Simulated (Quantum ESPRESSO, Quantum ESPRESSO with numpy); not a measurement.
# CaSe: |S| of holes against n = N_ionised, fitted and tested on a withheld row

The database entry behind the starting cell differs from later determinations by our own check (0.1 to 0.3 % short, probably kX units), so it need not match the best structure at ambient conditions.

System: CaSe, 1 Ca and 1 Se in the cell, space group Fm-3m. Cell as run: a = 4.180, b = 4.180, c = 4.180 Å, angles 60.0, 60.0, 60.0°, 2 atoms. From the study “What limits the mobility in CaSe”.

Method: DFT PBE, scalar-relativistic, plane waves, PseudoDojo norm-conserving pseudopotentials, table sr-pbe-0.4.1-standard (Quantum ESPRESSO 7.5). Settings shared by all rows: cutoff 86 Ry, fixed occupations. The continuum model cannot tell whether a carrier traps itself on a few atoms, as holes do in many halides and oxides. Two models stand side by side: the polaron model dresses the carrier and counts polar modes alone, while the relaxation-time model keeps the bare mass and adds acoustic and impurity scattering, so their mobilities need not agree. Hellwarth's formula also reads low where kT is well under the phonon energy, by about 3kT/2ħω. These are closed-form models on parabolic, isotropic bands, good for trends.

Parabolic valleys; elastic rates added, polar scattering with in-scattering (Rode's ladder).

The table, with one value held back:

```tsv
n = N_ionised (cm⁻³)	|S| of holes (μV/K)
1.000e15	1104
1.000e16	?
1.000e17	710
1.000e18	520
1.000e19	334
1.000e20	158
```

**Question.** Choose a law, fit it, and give the withheld |S| of holes (n = N_ionised = 1.000e16 cm⁻³).

**Law.** For a non-degenerate semiconductor the Seebeck coefficient moves by (k/e) ln 10 = 198 μV/K for each decade of carriers, a straight line in log10 n. Only rows with |S| over 200 μV/K (a picked bound, near the onset of degeneracy) and past any maximum of |S| are used. In symbols, S = c0 + c1 log10 n, with |S| of holes in μV/K.

**Fit.** Least squares on 4 rows: the means are 17.25 for log10 n and 667 for the value; the sums about the means are Sxx = 8.75 and Sxy = -1687. So c1 = Sxy/Sxx = -192.8 and c0 = 667 − c1 × 17.25 = 3992.8.

```tsv
n = N_ionised (cm⁻³)	log10 n	computed	fit	computed − fit
1.000e15	15	1104	1100.8	3.2
1.000e17	17	710	715.2	-5.2
1.000e18	18	520	522.4	-2.4
1.000e19	19	334	329.6	4.4
```

The slope is -193 μV/K a decade, 97 % of the non-degenerate 198.

**Prediction.** At n = N_ionised = 1.000e16 cm⁻³, log10 n = 16, so the law predicts 908.0 μV/K. The computed value is 906 μV/K, 2.0 below the prediction (0.2 % of it). The row lies between fitted rows, so this is an interpolation. The miss is smaller than the rms residual of the fit, 3.9.

Measured cost of this study's runs, whether or not they are used above (PBE, CaSe, 2 atoms, cutoff 86 Ry), on shared hosts:

| program | run | k-mesh | dense mesh | hardware | runs | wall time |
| --- | --- | --- | --- | --- | --- | --- |
| Quantum ESPRESSO's pw.x | SCF | 6×6×6 | – | 8 MPI ranks of Arm Neoverse N1 | 7 | 6.2 to 13 s each |
| Quantum ESPRESSO's pw.x | SCF | 8×8×8 | – | 8 MPI ranks of Arm Neoverse N1 | 1 | 14 s |
| Quantum ESPRESSO's pw.x | states at fixed density | 20×20×20 | 20×20×20 | 8 MPI ranks of Arm Neoverse N1 | 1 | 72 s |
| Quantum ESPRESSO's pw.x | bands at fixed density | – | – | 8 MPI ranks of Arm Neoverse N1 | 7 | 2.5 to 30 s each |
| Quantum ESPRESSO's ph.x | phonons by linear response | 8×8×8 | – | 8 MPI ranks of Arm Neoverse N1 | 1 | 4.3 min |
| Quantum ESPRESSO's dynmat.x | zone-centre modes, IR and Raman | 8×8×8 | – | 1 thread of Arm Neoverse N1 | 2 | 0.48 to 0.49 s each |

Each time is that of one step. Some steps read the files of earlier runs, which need not all be listed here.

[Launcher and loader lines and one remark on files are left out of these logs.]

[Logs are printed without paths, hosts, clocks, repeated set-up lines and the standing remarks that a program may print on its own settings, such as how far it seeks lower states.]

[Hosts, paths, dates, database ids (printed as entryN), source tags and the programs' standing remarks are cut or masked in the printed files.]
